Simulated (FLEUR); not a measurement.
## Fixed-spin-moment curve of CrPdO2 with FLEUR

Wanted: E(M) for CrPdO2, with its minima.

Method: PBE; all-electron FLAPW, Dirac cores, scalar-relativistic bands, in FLEUR MaX-R8.1.

**1. The starting structure**

It takes space group R-3m (No. 166, trigonal). Conventional cell: a = 2.944 Å, b = 2.944 Å, c = 18.058 Å, α = 90.00°, β = 90.00°, γ = 120.00°. Nearest to Cr lie 6 O at 1.97 Å. Pd has 2 O at 2.01 Å nearest. Nearest to O lie 3 Cr at 1.97 Å and 1 Pd at 2.01 Å. Farther neighbours and most contacts between anions are not listed.

The cell comes from a database of computed structures and need not be the stable phase.

**2. The free run**

The free run tells which range of moments is worth scanning.

inpgen writes inp.xml from crystal.txt; cutoffs, mixing, functional, smearing and local orbitals are then set in the file. The k list default-1 (kpts.xml, not shown) is a Γ-centred 8×8×8 mesh; where the ranks do not divide the number of points, some are split in two of half the weight.

Input file inp.xml:

```
<?xml version="1.0" encoding="UTF-8" standalone="no"?>
<fleurInput fleurInputVersion="0.39">
   <comment>
      CrPdO2
   </comment>
   <calculationSetup>
      <cutoffs Kmax="4.4" Gmax="13.2" GmaxXC="13.2" numbands="0"/>
      <scfLoop itmax="130" minDistance="0.00002" maxIterBroyd="15" imix="Anderson" alpha="0.05" precondParam="0.0" spinf="2.0" sdNocoIR="T"/>
      <coreElectrons ctail="T" frcor="F" kcrel="0" coretail_lmax="0"/>
      <xcFunctional name="pbe" relativisticCorrections="F"/>
      <magnetism jspins="2"/>
      <soc l_soc="F" theta="0.0" phi="0.0" spav="F"/>
      <expertModes spex="0" secvar="F"/>
      <geometryOptimization l_f="F" forcealpha="1.0" forcemix="BFGS" epsdisp="0.00001" epsforce="0.00001"/>
      <ldaU l_linMix="F" mixParam="0.05" spinf="1.0"/>
   </calculationSetup>
   <cell>
      <bzIntegration valenceElectrons="42.0" mode="hist" fermiSmearingEnergy="0.00183747">
         <kPointListSelection listName="default-1"/>
         <xi:include xmlns:xi="http://www.w3.org/2001/XInclude" href="kpts.xml"> </xi:include>
      </bzIntegration>
      <xi:include xmlns:xi="http://www.w3.org/2001/XInclude" href="sym.xml"> </xi:include>
      <bulkLattice scale="1.0">
         <bravaisMatrix>
            <row-1>    2.7817832282459318     1.6060632955983400    11.3750129740966681</row-1>
            <row-2>   -2.7817832282459318     1.6060632955983400    11.3750129740966681</row-2>
            <row-3>    0.0000000000000000    -3.2121265913667556    11.3750129740777712</row-3>
         </bravaisMatrix>
      </bulkLattice>
   </cell>
   <atomSpecies>
      <species name="Chromium (3.000" element="Cr" atomicNumber="24">
         <mtSphere radius="2.32" gridPoints="767" logIncrement="0.016"/>
         <atomicCutoffs lmax="8" lnonsphr="6"/>
         <electronConfig flipSpins="F">
            <coreConfig>(1s1/2) (2s1/2) (2p1/2) (2p3/2)</coreConfig>
            <valenceConfig>(3s1/2) (3p1/2) (3p3/2) (4s1/2) (3d3/2) (3d5/2)</valenceConfig>
            <stateOccupation state="(4s1/2)" spinUp="0.5" spinDown="0.5"/>
            <stateOccupation state="(3d3/2)" spinUp="1.0" spinDown="1.0"/>
            <stateOccupation state="(3d5/2)" spinUp="3.0" spinDown="0.0"/>
         </electronConfig>
         <energyParameters s="4" p="4" d="3" f="4"/>
         <lo type="SCLO" l="0" n="3" eDeriv="0"/>
         <lo type="SCLO" l="1" n="3" eDeriv="0"/>
      </species>
      <species name="Palladium (Pd)" element="Pd" atomicNumber="46">
         <mtSphere radius="2.39" gridPoints="791" logIncrement="0.016"/>
         <atomicCutoffs lmax="8" lnonsphr="6"/>
         <electronConfig flipSpins="F">
            <coreConfig>(1s1/2) (2s1/2) (2p1/2) (2p3/2) (3s1/2) (3p1/2) (3p3/2) (4s1/2) (3d3/2) (3d5/2)</coreConfig>
            <valenceConfig>(4p1/2) (4p3/2) (5s1/2) (4d3/2) (4d5/2)</valenceConfig>
            <stateOccupation state="(5s1/2)" spinUp="0.500000" spinDown="0.500000"/>
            <stateOccupation state="(4d3/2)" spinUp="1.800000" spinDown="1.800000"/>
            <stateOccupation state="(4d5/2)" spinUp="2.700000" spinDown="2.700000"/>
         </electronConfig>
         <energyParameters s="5" p="5" d="4" f="4"/>
         <lo type="SCLO" l="1" n="4" eDeriv="0"/>
      </species>
      <species name="Oxygen (O)" element="O" atomicNumber="8">
         <mtSphere radius="1.31" gridPoints="433" logIncrement="0.024"/>
         <atomicCutoffs lmax="6" lnonsphr="4"/>
         <electronConfig flipSpins="F">
            <coreConfig>(1s1/2)</coreConfig>
            <valenceConfig>(2s1/2) (2p1/2) (2p3/2)</valenceConfig>
            <stateOccupation state="(2p1/2)" spinUp="0.666667" spinDown="0.666667"/>
            <stateOccupation state="(2p3/2)" spinUp="1.333333" spinDown="1.333333"/>
         </electronConfig>
         <energyParameters s="2" p="2" d="3" f="4"/>
      </species>
   </atomSpecies>
   <atomGroups>
      <atomGroup species="Chromium (3.000">
         <relPos label="                   1">1.000/2.000 1.000/2.000 1.000/2.000</relPos>
         <force calculate="T" relaxXYZ="TTT"/>
      </atomGroup>
      <atomGroup species="Palladium (Pd)">
         <relPos label="                   2">.0000000000 .0000000000 .0000000000</relPos>
         <force calculate="T" relaxXYZ="TTT"/>
      </atomGroup>
      <atomGroup species="Oxygen (O)">
         <relPos label="                   3">-.1113259100 -.1113259100 -.1113259100</relPos>
         <relPos label="                   4">.1113259100 .1113259100 .1113259100</relPos>
         <force calculate="T" relaxXYZ="TTT"/>
      </atomGroup>
   </atomGroups>
   <output dos="F" band="F" slice="F">
      <bandDOS minEnergy="-.5*Htr" maxEnergy="0.5*Htr" sigma="0.015" storeEVData="T"/>
      <plotting iplot="0" polar="F">
         <plot TwoD="T" vec1="  1.0  0.0  0.0" vec2="  0.0  1.0  0.0" vec3="  0.0  0.0  1.0" zero="  0.0  0.0  0.0" file="plot"/>
      </plotting>
      <moessbauerParams electricFieldGradient="F" isomerShift="F" coreHyperfine="F" valenceHyperfine="F"/>
   </output>
</fleurInput>
```

Input file crystal.txt:

```
CrPdO2
&input film=F cartesian=F /
1.47205629008  0.84989209531  6.01939763970
-1.47205629008  0.84989209531  6.01939763970
0.00000000000  -1.69978419071  6.01939763969
1.8897261246
1.0 1.0 1.0

4
24 0.50000000000  0.50000000000  0.50000000000 : 3.000
46 0.00000000000  0.00000000000  0.00000000000
8 0.88867409000  0.88867409000  0.88867409000
8 0.11132591000  0.11132591000  0.11132591000

&kpt div1=8 div2=8 div3=8 gamma=T /
```

Run with:

```
$ OMP_NUM_THREADS=1 inpgen -f crystal.txt > inpgen.log  # inp.xml is then edited as shown
$ OMP_NUM_THREADS=1 mpirun -n 4 fleur_MPI > fleur.log
```

What it wrote:

```text
Welcome to FLEUR        (www.flapw.de)
      MaX-Release 8.1          (www.max-centre.eu)

 ========== k-point set info ==========
 Selected k-point list: default-1
 k-point list type: mesh
 0 x 0 x 0
 Number of k points: 68

 ------------Calculation Setup---------------------------
 Number of MPI-tasks      :            4
 Number of PE/node        :            4
 Number of OMP-threads    :            1
 k-points in parallel     :            4
 pe's per k-point         :            1
 No of k-point loops      :           17
 Eigenvalue solver        :       lapack
 Number of basis functions:          472
 Approximate size of matrices (H+S) per k-point:         0.003 GB
 --------------------------------------------------------
 Iteration:     1   Distance:      42.12941715 me/bohr^3
 Iteration:     2   Distance:      31.41366166 me/bohr^3
 Iteration:     3   Distance:      26.27058522 me/bohr^3
 Iteration:     4   Distance:      13.80478903 me/bohr^3
 Iteration:     5   Distance:      13.06083148 me/bohr^3
 Iteration:     6   Distance:       3.65845271 me/bohr^3
 Iteration:     7   Distance:       2.37873564 me/bohr^3
 Iteration:     8   Distance:       3.34817976 me/bohr^3
 Iteration:     9   Distance:       2.23735041 me/bohr^3
 Iteration:    10   Distance:       0.85357394 me/bohr^3
 Iteration:    11   Distance:       0.52861460 me/bohr^3
 Iteration:    12   Distance:       0.19129491 me/bohr^3
 Iteration:    13   Distance:       0.15235431 me/bohr^3
 Iteration:    14   Distance:       0.10109458 me/bohr^3
 Iteration:    15   Distance:       0.11442172 me/bohr^3
 Iteration:    16   Distance:       0.08743739 me/bohr^3
 Iteration:    17   Distance:       0.06820993 me/bohr^3
 Iteration:    18   Distance:       0.04092779 me/bohr^3
 Iteration:    19   Distance:       0.01941460 me/bohr^3
 Iteration:    20   Distance:       0.01187236 me/bohr^3
 Iteration:    21   Distance:       0.00409102 me/bohr^3
 Iteration:    22   Distance:       0.00213226 me/bohr^3
 Iteration:    23   Distance:       0.00171781 me/bohr^3
 Iteration:    24   Distance:       0.00039440 me/bohr^3
 Iteration:    25   Distance:       0.00015455 me/bohr^3
 Iteration:    26   Distance:       0.00009917 me/bohr^3
 Iteration:    27   Distance:       0.00001396 me/bohr^3

 ********************************************************************
 Run finished successfully
 Stop message:
   all done
 ********************************************************************

--- out.xml (last complete iteration) ---
<iteration numberForCurrentRun="   27" overallNumber="   27">
         [... left out ...]
         <bandgap value="0.0000000000" units="eV"/>
         <sumValenceSingleParticleEnergies value="-17.8604240817" units="Htr"/>
         <FermiEnergy value="0.3284004411" units="Htr"/>
         <valenceDensity>
            <mtCharges spin="1">
               <mtCharge atomType="1" total="7.7504808" s="1.1470573" p="3.1981596" d="3.3159618" f="0.0651910"/>
               <mtCharge atomType="2" total="7.2700937" s="0.1427103" p="3.0972173" d="3.9945040" f="0.0257982"/>
               <mtCharge atomType="3" total="2.0814116" s="0.6445887" p="1.4314911" d="0.0047097" f="0.0005356"/>
            </mtCharges>
            <mtCharges spin="2">
               <mtCharge atomType="1" total="5.0522575" s="1.1237546" p="3.1802597" d="0.6618424" f="0.0615368"/>
               <mtCharge atomType="2" total="7.2452533" s="0.1389451" p="3.0961275" d="3.9758390" f="0.0247330"/>
               <mtCharge atomType="3" total="2.0811418" s="0.6446292" p="1.4336613" d="0.0025470" f="0.0002559"/>
            </mtCharges>
            <spinDependentCharge spin="1" total="22.4257412" interstitial="3.2423436" mtSpheres="19.1833976"/>
            <spinDependentCharge spin="2" total="19.5742588" interstitial="3.1144644" mtSpheres="16.4597944"/>
            <totalCharge value="42.0000000000"/>
         </valenceDensity>
         [... left out ...]
         <allElectronCharges>
            <spinDependentCharge spin="1" total="44.4257412" interstitial="3.2432921" mtSpheres="41.1824491"/>
            <spinDependentCharge spin="2" total="41.5742588" interstitial="3.1154130" mtSpheres="38.4588458"/>
            <totalCharge value="85.9999999827"/>
         </allElectronCharges>
         <magneticMomentsInMTSpheres units="muBohr">
            <globalMagMoment atomType="1" vec="0.00000   0.00000   2.69822"/>
            <localMagMoment atomType="1" vec="0.00000   0.00000   2.69822"/>
            <globalMagMoment atomType="2" vec="0.00000   0.00000   0.02484"/>
            <localMagMoment atomType="2" vec="0.00000   0.00000   0.02484"/>
            <globalMagMoment atomType="3" vec="0.00000   0.00000   0.00027"/>
            <localMagMoment atomType="3" vec="0.00000   0.00000   0.00027"/>
         </magneticMomentsInMTSpheres>
         <moessbauerParams unitsHFF="kG" unitsIS="e/bohr^3" unitsEFG="Htr/bohr^2">
         </moessbauerParams>
         <totalEnergy value="    -6248.4693326085" units="Htr">
            <sumOfEigenvalues value="    -3699.3839822973">
               <coreElectrons value="-3681.5235582155"/>
               <valenceElectrons value="-17.8604240817"/>
            </sumOfEigenvalues>
            <densityCoulombPotentialIntegral value="-9910.1791275968"/>
            <densityEffectivePotentialIntegral value="-10183.5791444050"/>
            <chargeDenXCDenIntegral value="-210.1158517071"/>
            <FockExchangeEnergyValence value="0.0000000000"/>
            <FockExchangeEnergyCore value="0.0000000000"/>
            <atomTypeDependentContributions atomType="1">
               <electronNucleiInteractionDifferentMTs value="1250.2502388535"/>
               <MadelungTerm value="-9.2775728978"/>
            </atomTypeDependentContributions>
            <atomTypeDependentContributions atomType="2">
               <electronNucleiInteractionDifferentMTs value="6103.4009971698"/>
               <MadelungTerm value="-21.9533898757"/>
            </atomTypeDependentContributions>
            <atomTypeDependentContributions atomType="3">
               <electronNucleiInteractionDifferentMTs value="170.6713875227"/>
               <MadelungTerm value="-11.9054928911"/>
            </atomTypeDependentContributions>
            <tkbTimesEntropy value="0.0004770563"/>
            <freeEnergy value="-6248.4698096647"/>
            <extrapolationTo0K value="-6248.4695711366"/>
         </totalEnergy>
         <densityConvergence units="me/bohr^3">
            <chargeDensity spin="1" distance="0.0000092112"/>
            <chargeDensity spin="2" distance="0.0000065459"/>
            <overallChargeDensity distance="0.0000139647"/>
            <spinDensity distance="0.0000077702"/>
         </densityConvergence>
      </iteration>
```

It took 2.2 min on 4 MPI ranks of Intel Xeon Platinum 8259CL at 2.50GHz (Skylake/Cascade Lake), shared host; peak memory 0.35 GiB; 8.7 min of CPU time.

Spin moment in the muffin-tin sphere by atom:

```tsv
atom	spin moment in the muffin-tin sphere (μB)
Cr1	2.70
Pd2	0.02
O3	0.00
O4	0.00
```

Numbers from this step:

| Property | Result |
| --- | --- |
| free energy | -170029.5254 eV |
| program's band gap on this mesh (in a metal only a level spacing) | 0 eV |
| magnetization | 2.852 μB |
| final state | ferromagnetic |

After 27 cycles the largest moment stands at 2.70 μB.

**3. No spin polarisation**

Edit inp.xml of step 2 so:

```diff
@@ -10,3 +10,3 @@
       <xcFunctional name="pbe" relativisticCorrections="F"/>
-      <magnetism jspins="2"/>
+      <magnetism jspins="1"/>
       <soc l_soc="F" theta="0.0" phi="0.0" spav="F"/>
@@ -31,3 +31,3 @@
    <atomSpecies>
-      <species name="Chromium (3.000" element="Cr" atomicNumber="24">
+      <species name="Chromium (Cr)" element="Cr" atomicNumber="24">
          <mtSphere radius="2.32" gridPoints="767" logIncrement="0.016"/>
@@ -37,5 +37,5 @@
             <valenceConfig>(3s1/2) (3p1/2) (3p3/2) (4s1/2) (3d3/2) (3d5/2)</valenceConfig>
-            <stateOccupation state="(4s1/2)" spinUp="0.5" spinDown="0.5"/>
-            <stateOccupation state="(3d3/2)" spinUp="1.0" spinDown="1.0"/>
-            <stateOccupation state="(3d5/2)" spinUp="3.0" spinDown="0.0"/>
+            <stateOccupation state="(4s1/2)" spinUp="0.500000" spinDown="0.500000"/>
+            <stateOccupation state="(3d3/2)" spinUp="1.000000" spinDown="1.000000"/>
+            <stateOccupation state="(3d5/2)" spinUp="1.500000" spinDown="1.500000"/>
          </electronConfig>
@@ -71,3 +71,3 @@
    <atomGroups>
-      <atomGroup species="Chromium (3.000">
+      <atomGroup species="Chromium (Cr)">
          <relPos label="                   1">1.000/2.000 1.000/2.000 1.000/2.000</relPos>
```

Edit crystal.txt of step 2 so:

```diff
@@ -9,3 +9,3 @@
 4
-24 0.50000000000  0.50000000000  0.50000000000 : 3.000
+24 0.50000000000  0.50000000000  0.50000000000
 46 0.00000000000  0.00000000000  0.00000000000
```

What it wrote:

```text
[banner, memory and clock lines left out]
Welcome to FLEUR        (www.flapw.de)
      MaX-Release 8.1          (www.max-centre.eu)

 ========== k-point set info ==========
 Selected k-point list: default-1
 k-point list type: mesh
 0 x 0 x 0
 Number of k points: 68

 [... set-up left out ...]
 Iteration:     1   Distance:      43.48433234 me/bohr^3
 Iteration:     2   Distance:      32.15701867 me/bohr^3
 Iteration:     3   Distance:      24.43184301 me/bohr^3
 Iteration:     4   Distance:      14.58960162 me/bohr^3
 Iteration:     5   Distance:      12.27293908 me/bohr^3
 Iteration:     6   Distance:      15.33380140 me/bohr^3
 Iteration:     7   Distance:       4.06623708 me/bohr^3
 Iteration:     8   Distance:       2.23373995 me/bohr^3
[... lines left out ...]
 Iteration:    20   Distance:       0.00723118 me/bohr^3
 Iteration:    21   Distance:       0.00076966 me/bohr^3
 Iteration:    22   Distance:       0.00029404 me/bohr^3
 Iteration:    23   Distance:       0.00019886 me/bohr^3
 Iteration:    24   Distance:       0.00006967 me/bohr^3
 Iteration:    25   Distance:       0.00001566 me/bohr^3

 ********************************************************************
 Run finished successfully
 Stop message:
   all done
 ********************************************************************

--- out.xml (last complete iteration) ---
<iteration numberForCurrentRun="   25" overallNumber="   25">
         [... left out ...]
         <bandgap value="0.0027401610" units="eV"/>
         <sumValenceSingleParticleEnergies value="-17.9904523850" units="Htr"/>
         <FermiEnergy value="0.3396394718" units="Htr"/>
         [... left out ...]
         <totalEnergy value="    -6248.4301745128" units="Htr">
            <sumOfEigenvalues value="    -3699.5452630056">
               <coreElectrons value="-3681.5548106206"/>
               <valenceElectrons value="-17.9904523850"/>
            </sumOfEigenvalues>
         [... left out ...]
            <freeEnergy value="-6248.4318894553"/>
            <extrapolationTo0K value="-6248.4310319840"/>
         </totalEnergy>
         <densityConvergence units="me/bohr^3">
            <chargeDensity spin="1" distance="0.0000156554"/>
         </densityConvergence>
      </iteration>
```

It took 72 s on 4 MPI ranks; peak memory 0.3 GiB.

This step gave:

- free energy: -170028.4936 eV
- program's band gap on this mesh (in a metal only a level spacing): 0.002740 eV
- final state: non-magnetic (no spin polarisation)

Its energy lies +1031.9 meV a cell from the free run's.

(Part 1 of 2 ends here.)

[Logs and program files are shortened in this print: banners, set-up blocks, solver, clock and traceback lines can be left out without a mark of their own.]

[Logs are printed without paths, hosts, clocks, repeated set-up lines and the standing remarks that a program may print on its own settings, such as how far it seeks lower states.]

[Hosts, paths, dates, database ids (printed as entryN), source tags and the programs' standing remarks are cut or masked in the printed files.]

[Where a cell is said to come from a database of computed structures, the database is the Materials Project.]
